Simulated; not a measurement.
# Te_O (−1) in a 80-atom cell of Al2O3 (R-3c), part 2 of 2

Aim: the structure, spin and electronic states of Te_O in Al2O3 (R-3c) with charge −1. The model is a cell of 80 host atoms with 1 O taken out and 1 Te put in.

Plane-wave PAW DFT, PBEsol; relaxation and single points of a defect supercell at fixed charge in a uniform background.

So far: Set-up; Geometry, PBEsol.

## (3) Single point on the relaxed structure

Level of this step: plane-wave PAW DFT, PBEsol; single point of a charged defect supercell on the structure relaxed with PBEsol; PAW set soft_1.

Defect states can disperse in a cell of this size, so the energy is taken again at a 2×2×2 shifted mesh, on the relaxed structure. This run also reports how far each state near the gap is spread, and the spin density at the nuclei.

The sampling is now a 2×2×2 shifted mesh.

The input, qm1_M1.point/input.yaml:

```yaml
crystal:
  checkpoint: "../qm1_M1.relax.run"
  host: checkpoint
total_charge: -1
basis:
  ecutwfc: 420
  xc_grid: 2
hamiltonian:
  xc: pbesol
  pseudopotentials: { kind: paw, paw: { folder: soft_1 }, xc_functional: pbe }
kpoints:
  mp_grid: { grid: [2, 2, 2], shift: [0.5, 0.5, 0.5] }
magnetization:
  spin_polarized: true
  initial_magnetization: 1
  spin_locking: { lock_magnetization: hard }
scf:
  occupations: { method: fermi_dirac, width: 0.01 }
  max_iter: 100
output:
  forces: true
  eigenvalues: true
  charged_corrections:
    epsilon: [3.29, 3.29, 3.26]
    static_epsilon: [9.66, 9.66, 11.75]
    defect_position: [0.625, 0.277916, 0.472084]
  eigenstates: { localisation: true }
  populations: true
  efg: {}
  band_densities: [{ bands: [v1, v1] }, { bands: [c1, c1] }]
  write_density: true
  write_potential: true
  volumetric_format: npy
checkpoint:
  read: "../qm1_M1.relax.run"
  write: "../qm1_M1.point.run"
  compress: false
  write_wavefunctions: false
  write_every: 100000
```

Run with:

```console
$ dft run input.yaml --threads 4 --pin off --max-ram 7536MiB --backend cpu --events-out ev --progress --plain --runs-dir out
```

Numbers of over 12 decimals in the logs are rounded to 6 here.

Log:

```text
[...]
crystal.checkpoint: the structure is that of <dir>, a `relax` run, at its step 6: its result, under pbesol at a charge of -1 e; 80 atoms read, 0 with a starting moment; crystal.structure_sha256 for this input is
Te: output.efg is read without spin–orbit coupling, which moves field gradients at and beside such atoms by some per cent and up to a factor of two; PAW files take it under magnetization.noncollinear and magnetization.spin_orbit
[...]
Crystal: 80 atoms, lattice volume = 684.717 Å³
Basis set: ecut = 420 eV, 13355 PW (Γ), exchange–correlation on 144×144×144 points (8 copies of the dense FFT grid, shifted against one another)
Bands: 278, of which v1, the nominal top of the filled ones, is band 198 counted from 1 (197 counted from 0)
Symmetry: 1 space group operations
[...]
k-points: 4 of 8 (time reversal used)
[...]
Stability of the state it starts from, as read at its close in the collinear treatment: not read negative (Ritz values of 1 − χ₀K, real part plus size of imaginary part, from 1.1 to 1.6, by its mixing steps under no symmetry); [...]
Starting moments: Σ|m| = 1 μB on 80 of 80 sites; this step starts from the density that it was given
[...]
iter 1 solved again at ethr=2.09e-7 eV; its pass at ethr=3.10e-3 eV (dr2=8.24e-4 eV) is discarded
[...]
SCF iter   7: F=-50145.256784 eV  HF=-50145.256784 eV  |F-HF|=1.53e-9  |Δ(HF+E_count)|=   4.32e-9  Δρ=3.87e-7 (↑3.58e-7 ↓3.87e-7)  dr2=2.48e-9  dr2_m=9.80e-11  M=1.000 μB ∫|m|=1.011 μB  ethr=2.56e-12  ⟨swp⟩=6.8  Hψ=9911  notcnv=0
SCF 1 converged in 7 iterations: F = -50145.256784 eV  dr2 = 2.48e-9
[...]
SCF converged after 7 iterations
[...]
Magnetization: 1.0000 μB (198.0000 up, 197.0000 down)
Absolute magnetization: 1.0107 μB (∫|ρ↑−ρ↓|, with the PAW one-centre terms)
[...]
Per-site moments (μB) at R_I (Å): [(0.00410355, 0.755994), (0.00254817, 0.716606), (0.00351938, 0.763982), [... 77 left out ...]
Free energy (F): -50145.256784 eV
[...]
Internal energy: -50145.256784 eV  (E = F + TS)
E sigma→0 (E₀):  -50145.256784 eV
Fermi energy:    14.814447 (↑ 15.456268, ↓ 12.420839) eV
[...]
--- Forces (eV/Å), atoms counted from 1 ---
  atom   1  Al    -0.00405525    -0.00141294     0.00850040
  atom   2  Al    -0.02011658     0.01038353    -0.00732271
  [... 13 atoms left out ...]
  atom  16  O      0.02857785     0.00382027     0.01085047
  [... 1 atom left out ...]
  atom  18  O     -0.00584557     0.00997175     0.01294030
  [... 22 atoms left out ...]
  atom  41  Al     0.00158333     0.02269186     0.00500115
  [... 7 atoms left out ...]
  atom  49  Te     0.00130824    -0.00069302     0.00139974
  [... 3 atoms left out ...]
  atom  53  Al    -0.00132348     0.00877427    -0.01009236
  atom  54  Al    -0.00760815     0.00543453     0.00766255
  [... 2 atoms left out ...]
  atom  57  O     -0.00409583    -0.02500580     0.00558247
  atom  58  O     -0.00342271     0.00746323    -0.01156297
  [... 21 atoms left out ...]
  atom  80  O     -0.01734544    -0.02327800    -0.00855423
  max |Σ_I F_I| component: 4.98e-7 eV/Å
--- PAW observables at the nuclei: V_zz in 10²¹ V/m², potentials from the cell's mean, atoms counted from 1 ---
  [... 2 lines on atoms farther from the defect left out ...]
  atom   2  Al V_zz =    -4.665380   η = 0.5550   by run symmetry: allowed
            electrostatic potential = -1232.846342 V   contact ρ = 10084.369392 e/Å³   contact ρ_s (e/Å³): all electrons +0.282927, valence +0.290011
  [... 26 lines on atoms farther from the defect left out ...]
  atom  16  O  V_zz =    +4.028791   η = 0.1854   by run symmetry: allowed
[...]
atom  18  O  V_zz =    +3.729199   η = 0.9689   by run symmetry: allowed
[...]
atom  41  Al V_zz =    -4.668754   η = 0.5466   by run symmetry: allowed
[...]
atom  49  Te V_zz =    +4.728210   η = 0.9229   by run symmetry: allowed
[...]
atom  53  Al V_zz =    -4.037878   η = 0.2416   by run symmetry: allowed
[...]
atom  54  Al V_zz =    -4.036147   η = 0.2431   by run symmetry: allowed
[...]
atom  57  O  V_zz =    -3.122809   η = 0.7096   by run symmetry: allowed
[...]
atom  58  O  V_zz =    +3.724343   η = 0.9618   by run symmetry: allowed
[...]
atom  80  O  V_zz =    +4.020775   η = 0.1852   by run symmetry: allowed
[...]
F Makov-Payne    = n/a  (the rows are of the electrons' constant alone; dft place-levels tells what screens the charge)
[...]
--- Band table (eV; the first three rows and the last of 8) ---
[...]
[... further k-points left out ...]
--- Löwdin populations: 80 sites ---
  site symbol       q [e]    m [muB]
     0     Al      1.7631     0.0183
     1     Al      1.9615     0.0219
  [... 13 atoms left out ...]
    15      O      6.7931     0.0064
  [... 1 atom left out ...]
    17      O      6.7995     0.0067
  [... 22 atoms left out ...]
    40     Al      1.9617     0.0216
  [... 7 atoms left out ...]
    48     Te     15.7685     0.0053
  [... 3 atoms left out ...]
    52     Al      1.9262     0.0238
    53     Al      1.9263     0.0239
  [... 2 atoms left out ...]
    56      O      6.7821     0.0088
    57      O      6.7990     0.0068
  [... 21 atoms left out ...]
    79      O      6.7930     0.0064
  spilling = 0.008006 (of n_electrons = 395.000000)
--- Band densities, each state counted as filled ---
  window                                       electrons  max residual (eV)  cut levels
  bands: [v1, v1]                    1.000000 + 1.000000             2.1e-4           0
  bands: [c1, c1]                    1.000000 + 1.000000             2.3e-4           0
```

Elapsed: 2.6 min, on 4 threads of Arm Neoverse V1, shared host; peak memory 4 GiB.

Under PBEsol at a 2×2×2 shifted mesh the largest force component on this structure is 0.03 eV/Å.

States next to the filling edge at the first k-point, on the run's own zero (eigenstates.tsv). The participation number counts the atoms that a state is spread over, of 80; bands count from 0.

| spin | band | energy (eV) | occupation | participation | largest share on | share |
| --- | --- | --- | --- | --- | --- | --- |
| down | 191 | 7.862 | 1.00 | 37.6 | O58 | 0.05 |
| down | 192 | 7.916 | 1.00 | 20.1 | O18 | 0.13 |
| down | 193 | 7.952 | 1.00 | 14.3 | O16 | 0.17 |
| down | 194 | 9.574 | 1.00 | 7.4 | Te49 | 0.32 |
| down | 195 | 10.047 | 1.00 | 6.7 | Te49 | 0.34 |
| down | 196 | 10.440 | 1.00 | 4.8 | Te49 | 0.43 |
| down | 197 | 14.392 | 0.00 | 77.9 | O25 | 0.02 |
| down | 198 | 15.750 | 0.00 | 68.1 | Al53 | 0.03 |
| down | 199 | 16.116 | 0.00 | 21.1 | Al54 | 0.11 |
| down | 200 | 16.261 | 0.00 | 20.5 | Te49 | 0.11 |
| down | 201 | 16.533 | 0.00 | 49.3 | Al2 | 0.04 |
| up | 192 | 7.902 | 1.00 | 20.1 | O18 | 0.13 |
| up | 193 | 7.938 | 1.00 | 14.2 | O16 | 0.17 |
| up | 194 | 9.563 | 1.00 | 7.4 | Te49 | 0.32 |
| up | 195 | 10.037 | 1.00 | 6.7 | Te49 | 0.34 |
| up | 196 | 10.430 | 1.00 | 4.8 | Te49 | 0.43 |
| up | 197 | 14.338 | 1.00 | 77.8 | O25 | 0.02 |
| up | 198 | 15.697 | 0.00 | 68.9 | Al54 | 0.03 |
| up | 199 | 16.085 | 0.00 | 21.1 | Al54 | 0.11 |
| up | 200 | 16.227 | 0.00 | 21.0 | Te49 | 0.11 |
| up | 201 | 16.481 | 0.00 | 49.9 | Al2 | 0.04 |
| up | 202 | 16.564 | 0.00 | 36.9 | Te49 | 0.07 |

Valence electrons by atom (Löwdin), nearest atoms first, with the excess over far atoms of the same element, which can also hold differences between inequivalent host sites (the log counts sites from 0):

| atom | distance from the centre (Å) | electrons | excess |
| --- | --- | --- | --- |
| Te49 | 0.20 | 15.769 | - |
| Al53 | 2.21 | 1.926 | 0.165 |
| Al54 | 2.21 | 1.926 | 0.165 |
| Al2 | 2.36 | 1.961 | 0.200 |
| Al41 | 2.37 | 1.962 | 0.201 |
| O16 | 2.62 | 6.793 | 0.011 |
| O80 | 2.63 | 6.793 | 0.010 |
| O18 | 2.77 | 6.799 | 0.017 |

The atoms' spheres hold 0.44 of the 1 μB, none over 0.01 μB.

Isotropic hyperfine couplings from the contact spin densities (Fermi contact term with core polarisation, no dipolar part), the largest:

| atom | isotope | distance from the centre (Å) | contact spin density (e/Å³) | A (MHz) |
| --- | --- | --- | --- | --- |
| Te49 | 125Te | 0.20 | 1.80 | -379.9 |
| Al62 | 27Al | 3.19 | 0.712 | 123.1 |
| Al11 | 27Al | 3.18 | 0.711 | 122.8 |
| Al73 | 27Al | 3.39 | 0.686 | 118.4 |
| Al44 | 27Al | 3.40 | 0.685 | 118.3 |
| Al64 | 27Al | 3.62 | 0.611 | 105.6 |
| Al63 | 27Al | 3.62 | 0.611 | 105.6 |
| Al42 | 27Al | 3.92 | 0.501 | 86.5 |
| Al1 | 27Al | 3.91 | 0.501 | 86.5 |
| Al22 | 27Al | 5.39 | 0.483 | 83.4 |

Spin density in the bc plane at fractional x = 0.625, through the centre, with atoms of Al and Te and O within 0.45 Å of it.

Values in units of 1e-2 e/Å³, 13 rows by 16 columns, each cell a mean:
```
0.0 0.0 0.1 0.1 1.0 0.5 0.0 0.1 0.0 0.1 0.2 0.1 0.9 0.4 0.1 0.1
0.1 0.0 0.1 0.2 0.1 0.0 0.1 0.1 0.0 0.0 0.1 0.1 0.1 0.1 0.0 0.1
0.1 0.2 0.2 0.3 0.1 0.1 0.1 0.1 0.1 0.1 0.1 0.2 0.1 0.1 0.1 0.1
0.1 0.1 0.2 0.2 0.1 0.0 0.1 0.1 0.1 0.1 0.1 0.1 0.0 0.0 0.1 0.1
0.2 0.0 0.0 0.1 0.0 0.0 0.0 0.2 0.2 0.1 0.1 0.1 0.1 0.0 0.1 0.2
0.2 0.1 0.0 0.1 0.1 0.0 0.1 0.3 0.2 0.2 0.1 0.1 0.1 0.1 0.2 0.3
0.1 0.0 0.1 0.1 0.0 0.1 0.0 0.2 0.3 0.2 0.2 0.3 1.2 0.2 0.1 0.2
0.0 0.0 0.0 0.0 0.0 0.0 0.1 0.0 0.0 0.1 0.1 0.1 0.3 0.3 0.0 0.1
0.1 0.1 0.1 0.1 0.0 0.1 0.1 0.0 0.1 0.1 0.2 0.1 0.1 0.1 0.1 0.1
0.1 0.2 0.3 0.4 0.2 0.0 0.0 0.0 0.1 0.3 0.4 0.2 0.1 0.0 0.1 0.1
0.1 0.1 0.2 0.2 0.2 0.0 0.1 0.2 0.2 0.3 0.3 0.2 0.1 0.0 0.0 0.1
0.1 0.1 0.1 0.1 0.2 0.1 0.1 0.3 0.4 0.3 0.2 0.1 0.2 0.1 0.1 0.1
0.1 0.1 0.1 0.2 0.5 0.1 0.1 0.2 0.2 0.2 0.1 0.2 0.4 0.1 0.1 0.2
```
Columns run along b (10.3 Å), rows up along c (10.3 Å). Atoms in or near the plane, at fractional coordinates: Al at (0.07, 0.08), Al at (0.18, 0.18), Te at (0.30, 0.45), O at (0.27, 0.98), Al at (0.58, 0.07), Al at (0.68, 0.17), O at (0.77, 0.48), Al at (0.57, 0.57), Al at (0.67, 0.68), O at (0.78, 0.97).

Valence density in the bc plane at fractional x = 0.625, through the centre, with atoms of Al and Te and O within 0.45 Å of it. It is the smooth field of the valence electrons, not physical close to the nuclei.

Ten steps, logarithmic in the rise over the least value, from '0' (0 e/Å³) to '9' (15 e/Å³), each cell a mean:
```
23211257874101233211368862001
23321125664200234321146764101
12321001343200123321012443100
01221000011100012221000111100
00111011110000001111000000000
00100012221000011110112210000
01110012343210111110013332100
11111111234321111110002333210
11111222122221111111101222210
00112233211111000112222111110
00122344431000000013454210001
21122357753100110013577630001
33212358996310122111468852002
34321236998521123211146763101
23321123577531012221012443100
01221001234321001221000111000
01111000111211000111000000000
01110001111000000000112210000
11110001222100001110012332100
11111001233210011110002343211
11111111122211011111101223211
00011222111111000111221111111
00012355420001100012444210001
21102467742000111012577631001
```
Columns run along b (10.3 Å), rows up along c (10.3 Å). Atoms in or near the plane, at fractional coordinates: Al at (0.07, 0.08), Al at (0.18, 0.18), Te at (0.30, 0.45), O at (0.27, 0.98), Al at (0.58, 0.07), Al at (0.68, 0.17), O at (0.77, 0.48), Al at (0.57, 0.57), Al at (0.67, 0.68), O at (0.78, 0.97).

Electrostatic potential energy in the bc plane at fractional x = 0.625, through the centre, with atoms of Al and Te and O within 0.45 Å of it. With pseudopotentials it is smooth inside the atoms' cores, unlike the true potential.

Ten even steps from '0' (-23 eV) to '9' (14 eV), each cell a mean:
```
87656840007999976557710029999
98888985105999987788972017999
99899999878999998899999668999
99888999999999999889999999999
99866689999999998767899999999
99854457999999998644579999999
99864555778999998657657889999
89986554687888788756755788888
56898765789986556775544789875
55688877789986465578766899864
45567622379997468557645899985
54457403415899755547400389998
87677616982589986557710039999
87889842795169998888972018999
98899985232058999999999779999
99889999742368999999999999999
99876789998889999877899999999
99754458999999998644578999999
99855755799999998745656889999
78875675589998888865764778887
45677554589987556776554688875
56557776789986455578766789975
57756754799998567657756899986
65545710059999755546500289998
```
Columns run along b (10.3 Å; values clipped at the 3rd and 97th percentile), rows up along c (10.3 Å). Atoms in or near the plane, at fractional coordinates: Al at (0.07, 0.08), Al at (0.18, 0.18), Te at (0.30, 0.45), O at (0.27, 0.98), Al at (0.58, 0.07), Al at (0.68, 0.17), O at (0.77, 0.48), Al at (0.57, 0.57), Al at (0.67, 0.68), O at (0.78, 0.97).

From the caveats of place-levels on the PBEsol run of this state at a 2×2×2 shifted mesh, each cut to its opening words:

- charge −1 (1 μB): it parts from the run at its places by a charge that spreads by about 3.4 Å along one vector (1.4 Å or more is wide), by its potential at epsilon [3.29, 3.29, [...]
- charge −1 (1 μB): a band-filling correction moves a carrier to the host's band edge, which changes its energy by -1.145 eV
- charge −1 (1 μB): its displacements don't fall off away from the defect: farther atoms stand 0.023 Å off the host's places
- charge −1 (1 μB): its moments are held at its close (magnetization.spin_locking), by a field of 0.423 eV a Bohr magneton, and its energy and levels are of the state that this [...]

## (4) What came out

* charge: −1
* total moment: 1.00 μB, locked in the input
* energy gained in the first finished relaxation of this state as set up: 15.22 eV, from the randomly displaced start
* largest displacement from the ideal sites: 0.52 Å
* neighbours of Te49: Al 2.26, Al 2.26, Al 2.36, Al 2.36, O 2.77, O 2.77, O 2.80, O 2.80, O 2.82, O 2.82 Å
* move of Te49 off its site: 0.20 Å
* states at the filling edge: highest filled above lowest empty

What this shows: At charge −1 the cell relaxes by 15.22 eV from its start (a figure that depends in part on that start) in its first finished relaxation; after the last one (PBEsol) atoms stand up to 0.52 Å from the ideal sites. place-levels (PBEsol) holds charge −1 at 1 μB, and puts (0/−1) at 6.06 eV (with band filling) above the valence top, with a gap of 6.04 eV. The energy fell by 15.223 eV from the randomly displaced start; against the sites as typed, Al2 ends farthest off, by 0.52 Å, once the mean shift is taken out. Against a neutral run at the same places, place-levels reads the difference in charge as wide (3.40 Å where it is widest against the cell, wide from 1.36 Å); the carrier so read can be that of either run. Under PBEsol at a 2×2×2 shifted mesh, the highest filled level lies above the lowest empty one, over k-points or spin channels, under a smearing of 0.01 eV. Under PBEsol at a 2×2×2 shifted mesh, the place-levels run that reads this state adds a band-filling term of -1.14 eV, which it does where it finds carriers beyond a band edge of the host. Under PBEsol the spin or a carrier reads as spread out; as far as it is, those hyperfine couplings shrink as the cell grows and aren't those of a centre alone. Keep in mind: PBEsol makes the gap too small and tends to spread out bound carriers; spin–orbit coupling, which can matter with heavy atoms, is left out.

[Logs are printed without paths, hosts, clocks, repeated set-up lines and the standing remarks that a program may print on its own settings, such as how far it seeks lower states.]

[Hosts, paths, dates, database ids (printed as entryN), source tags and the programs' standing remarks are cut or masked in the printed files.]

[A defect's name tells the site on which it was built; relaxed atoms can leave that site.]

[For some hosts the program warned that the k-mesh of the response run may be too coarse for force constants and the static dielectric constant; such warnings are not shown here.]
